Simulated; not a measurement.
# Optical spectrum of HfTe2 (model structure), level by level, part 2 of 2

Settings are changed, step by step, from a base run on HfTe2 (model structure). The structure is a model built here, which may or may not match a known phase.

DFT, PBE, plane-wave PAW, default files, scalar-relativistic, independent-particle optical response without local fields.

So far. Step 4 (Functional PBEsol): The strongest peak goes from 4.27 to 4.25 eV, at about the same cost. Step 6 (Line width, 0.03 eV): The strongest peak goes from 4.27 to 4.25 eV, at about the same cost.

### 7. Coarser mesh, 9×9×1

A change of the response mesh tests the sum over the zone.

input.yaml

```yaml
crystal:
  lattice:
    - [3.9757471343, -2.9e-09, 0.0]
    - [1.9878735697, 3.4430980158, 0.0]
    - [0.0, 0.0, 18.54]
  atoms:
    - { symbol: Hf, position: [0.3333333333, 0.3333333333, 0.5] }
    - { symbol: Te, position: [0.0, 0.0, 0.595579289] }
    - { symbol: Te, position: [0.6666666667, 0.6666666667, 0.404420711] }
kpoints:
  mp_grid: { grid: [10, 10, 1] }
scf:
  occupations: { method: fermi_dirac, width: 0.1 }
hamiltonian:
  xc: pbe
  pseudopotentials: { kind: paw }
output:
  optics:
    e_range: [0, 12]
    de: 0.05
    sigma: 0.15
    drude_damping: 0.1
    nscf_kmesh: { grid: [9, 9, 1] }
    bands: { spectra_wanted_up_to: 12 }
```

Started as:

```console
dft run input.yaml --threads 4 --pin off --max-ram 8192MiB --backend cpu --events-out ev --progress --plain --runs-dir out
```

Numbers of over 12 decimals in the logs are rounded to 6 here.

The log of the run:

```text
[...]
Crystal: 3 atoms, lattice volume = 253.792 Å³
Basis set: ecut = 420 eV, 5029 PW (Γ)
Bands: 35, of which v1, the nominal top of the filled ones, is band 29 counted from 1 (28 counted from 0)
[...]
k-points: 14 of 100
[...]
SCF 1 converged in 10 iterations: F = -29683.746005 eV  dr2 = 1.77e-12
[...]
SCF converged after 10 iterations
Free energy (F): -29683.746005 eV
[...]
Fermi energy:    0.937197 eV
[...]
(head of the table of spectra)
# intraband_term = drude
# n_periodic_directions = 2
[...]
# eps1_interband_at_0_completed(xx yy zz) = 16.871777 16.871777 4.002111
# k_sum = mesh_cells
# eps2_relative_error = 0.0009
# drude_weight_relative_error = 0.0018
# eps1_interband_at_0_relative_error = 0.0037
# f_sum_interband_n_eff(xx yy zz) = 27.136055 27.136055 27.562094
# f_sum_interband_n_eff_momentum_only(xx yy zz) = 19.845049 19.845049 20.206140
# fermi_ev = 0.963783
# fermi_mp_grid = 9 9 1
# fermi_mp_shift = 0 0 0
# occupation_method = fermi_dirac
# smearing_width_ev = 1e-1
# drude_damping_ev = 1e-1
[...]
# drude_plasma_energy_ev(xx yy zz) = 1.620702 1.620702 0.000000
# f_sum_intraband_n_eff(xx yy zz) = 0.483470 0.483470 0.000000
# f_sum_n_eff(xx yy zz) = 27.619525 27.619525 27.562094 of n_electrons = 58.000000
```

Run time: 37 s. Hardware: 4 threads of Arm Neoverse V2, shared host; peak memory 1 GiB.

Numbers from this step:

- strongest absorbance peak: 4.275 eV
- peak absorbance: 20.42 %
- bands summed: 82
- spectra valid up to: 18.47 eV
- program's estimate of the k-sum error in Im epsilon: 0.09 %
- electrons in the f-sum: 27.62

The runs together. The absorbance of the free sheet by photon energy; read off at these points:

```csv
photon energy (eV),base run (%),"coarser mesh, 9×9×1 (%)"
0.500,1.87,1.87
0.750,1.42,1.43
1.000,6.78,6.78
1.250,18.7,18.7
1.500,10.2,10.2
1.750,5.35,5.35
2.000,3.40,3.40
2.250,2.68,2.68
2.500,3.16,3.17
2.750,3.92,3.92
3.000,4.17,4.17
3.250,4.46,4.46
3.500,6.87,6.87
3.750,8.30,8.30
4.000,8.88,8.88
4.250,20.3,20.3
4.500,13.7,13.7
4.750,12.6,12.6
5.000,14.7,14.7
5.250,16.7,16.7
5.300,16.8,16.8
5.500,12.8,12.8
5.750,14.7,14.7
5.850,15.5,15.5
6.000,14.3,14.3
6.250,9.79,9.80
6.500,9.92,9.92
6.750,11.4,11.4
7.000,11.7,11.7
7.150,12.4,12.4
7.250,11.8,11.8
7.500,10.7,10.7
7.750,12.3,12.3
8.000,11.1,11.1
8.250,9.25,9.26
8.500,9.12,9.12
8.750,9.41,9.41
9.000,7.97,7.97
9.250,9.34,9.35
9.500,9.54,9.53
9.750,8.88,8.88
10.000,6.90,6.90
10.250,6.57,6.57
10.500,6.78,6.78
10.750,5.89,5.89
11.000,5.88,5.88
11.250,5.36,5.36
11.500,5.43,5.43
11.750,5.52,5.53
12.000,4.75,4.75
```

The strongest peak stays at 4.27 eV, in 51 % of the base run's time.

### 8. Spin-orbit coupling

Does spin-orbit coupling matter here? It needs spinor wave functions, so it costs several times more.

This step: DFT, PBE, plane-wave PAW, default files, with spin-orbit coupling, independent-particle optical response without local fields.

input.yaml, as its differences from that of step 7:

```diff
@@ -15,3 +15,6 @@
   xc: pbe
-  pseudopotentials: { kind: paw }
+  pseudopotentials: { kind: paw_fr }
+magnetization:
+  noncollinear: true
+  spin_orbit: true
 output:
@@ -22,3 +25,3 @@
     drude_damping: 0.1
-    nscf_kmesh: { grid: [9, 9, 1] }
+    nscf_kmesh: { grid: [18, 18, 1] }
     bands: { spectra_wanted_up_to: 12 }
```

The log of the run:

```text
[...]
Crystal: 3 atoms, lattice volume = 253.792 Å³
Basis set: ecut = 420 eV, 5029 PW (Γ)
Bands: 70, of which v1, the nominal top of the filled ones, is band 58 counted from 1 (57 counted from 0)
[...]
k-points: 14 of 100
[...]
SCF 1 converged in 11 iterations: F = -29707.820788 eV  dr2 = 1.01e-12
[...]
SCF converged after 11 iterations
Magnetization: |M| = 0.0000 μB,  M = (+0.0000, +0.0000, +0.0000) μB
[...]
Free energy (F): -29707.820788 eV
[...]
Fermi energy:    0.988297 eV
[...]
(head of the table of spectra)
# intraband_term = drude
# n_periodic_directions = 2
[...]
# eps1_interband_at_0_completed(xx yy zz) = 11.413995 11.413995 3.990887
# k_sum = mesh_cells
# eps2_relative_error = 0.0009
# drude_weight_relative_error = 0.0071
# eps1_interband_at_0_relative_error = 0.0037
# f_sum_interband_n_eff(xx yy zz) = 26.924384 26.924384 27.321167
# f_sum_interband_n_eff_momentum_only(xx yy zz) = 19.814792 19.814792 20.153241
# fermi_ev = 1.007221
# fermi_mp_grid = 18 18 1
# fermi_mp_shift = 0 0 0
# occupation_method = fermi_dirac
# smearing_width_ev = 1e-1
# drude_damping_ev = 1e-1
[...]
# drude_plasma_energy_ev(xx yy zz) = 1.566745 1.566745 0.000000
# f_sum_intraband_n_eff(xx yy zz) = 0.451814 0.451814 0.000000
# f_sum_n_eff(xx yy zz) = 27.376198 27.376198 27.321167 of n_electrons = 58.000000
```

Wall time 15 min (4 threads); peak memory 4 GiB; 49 min of CPU time.

Numbers from this step:

* strongest absorbance peak: 1.150 eV
* peak absorbance: 17.81 %
* bands summed: 162
* spectra valid up to: 18.21 eV
* electrons in the f-sum: 27.38

The absorbance of the free sheet has structure finer than the step of the table below, so its rows give means over 0.25 eV, whole bins alone (the curve runs from 0.3 to 12 eV). Peaks (eV: height): base run 1.250: 18.7, 4.250: 20.3, 5.300: 16.8, 5.850: 15.5, 7.150: 12.4; spin-orbit coupling 0.500: 3.94, 1.150: 17.8, 4.250: 16.9, 5.300: 16.8, 6.000: 14.5, 7.250: 12.3.

The runs together. Absorbance of the free sheet against photon energy; means over each step:

```csv
photon energy (eV),base run (%),spin-orbit coupling (%)
0.50,2.00,3.44
0.75,1.64,2.42
1.00,7.52,11.2
1.25,17.1,14.4
1.50,10.7,6.43
1.75,5.48,5.68
2.00,3.44,4.60
2.25,2.75,3.75
2.50,3.17,3.85
2.75,3.90,4.22
3.00,4.16,4.49
3.25,4.58,4.94
3.50,6.87,7.19
3.75,8.13,8.68
4.00,9.81,10.5
4.25,18.7,16.0
4.50,14.3,13.7
4.75,12.8,13.3
5.00,14.7,13.5
5.25,16.3,15.7
5.50,13.3,14.0
5.75,14.4,12.5
6.00,14.1,14.2
6.25,10.1,12.2
6.50,9.99,10.3
6.75,11.3,11.1
7.00,11.8,11.5
7.25,11.6,12.0
7.50,10.8,11.1
7.75,12.1,12.0
8.00,11.1,11.4
8.25,9.36,9.54
8.50,9.14,9.23
8.75,9.30,9.43
9.00,8.22,8.21
9.25,9.18,8.68
9.50,9.55,8.37
9.75,8.73,8.22
10.00,6.98,7.58
10.25,6.62,6.70
10.50,6.72,6.75
10.75,5.94,6.24
11.00,5.82,5.81
11.25,5.42,5.48
11.50,5.43,5.42
11.75,5.48,5.47
```

The strongest peak, at 4.27 eV before, now lies at 1.15 eV (another peak of like height takes the lead), at 12 times the base run's time.

### 9. The ladder

Missteps, static runs and runs along another axis are left out of this table.

Times are for 4 threads of Arm Neoverse V2, shared host. The runs compared:

```csv
no.,run,strongest absorbance peak (eV),time,memory (GiB)
1,spectrum,4.275,72 s,1.5
2,functional PBEsol,4.253,71 s,1.5
3,"line width, 0.03 eV",4.251,75 s,1.4
4,"coarser mesh, 9×9×1",4.275,37 s,1.0
5,spin-orbit coupling,1.150,15 min,4.0
```

### 10. What came out

| Quantity | Value |
| --- | --- |
| strongest absorbance peak | 4.27 eV |
| peak absorbance | 20.4 % |

In words: In the base run the highest peak of the absorbance, the carriers’ rise at the lowest energies apart, is 20.4 % of normally incident light, at 4.27 eV (E ∥ x, up to 12 eV). The carriers' damping of 0.1 eV is typed, not computed; it shapes the response at the lowest energies. Spin-orbit coupling is left out of the base run although heavy atoms are present. In the base run the cell is 18.5 Å high, and the in-plane polarisability is (ε − 1) times that height over 4π; a run in another cell uses its own height. The Fermi-Dirac width of 0.1 eV acts as an electron temperature of 1200 K in the carriers' term.

[Logs are printed without paths, hosts, clocks, repeated set-up lines and the standing remarks that a program may print on its own settings, such as how far it seeks lower states.]

[Hosts, paths, dates, database ids (printed as entryN), source tags and the programs' standing remarks are cut or masked in the printed files.]
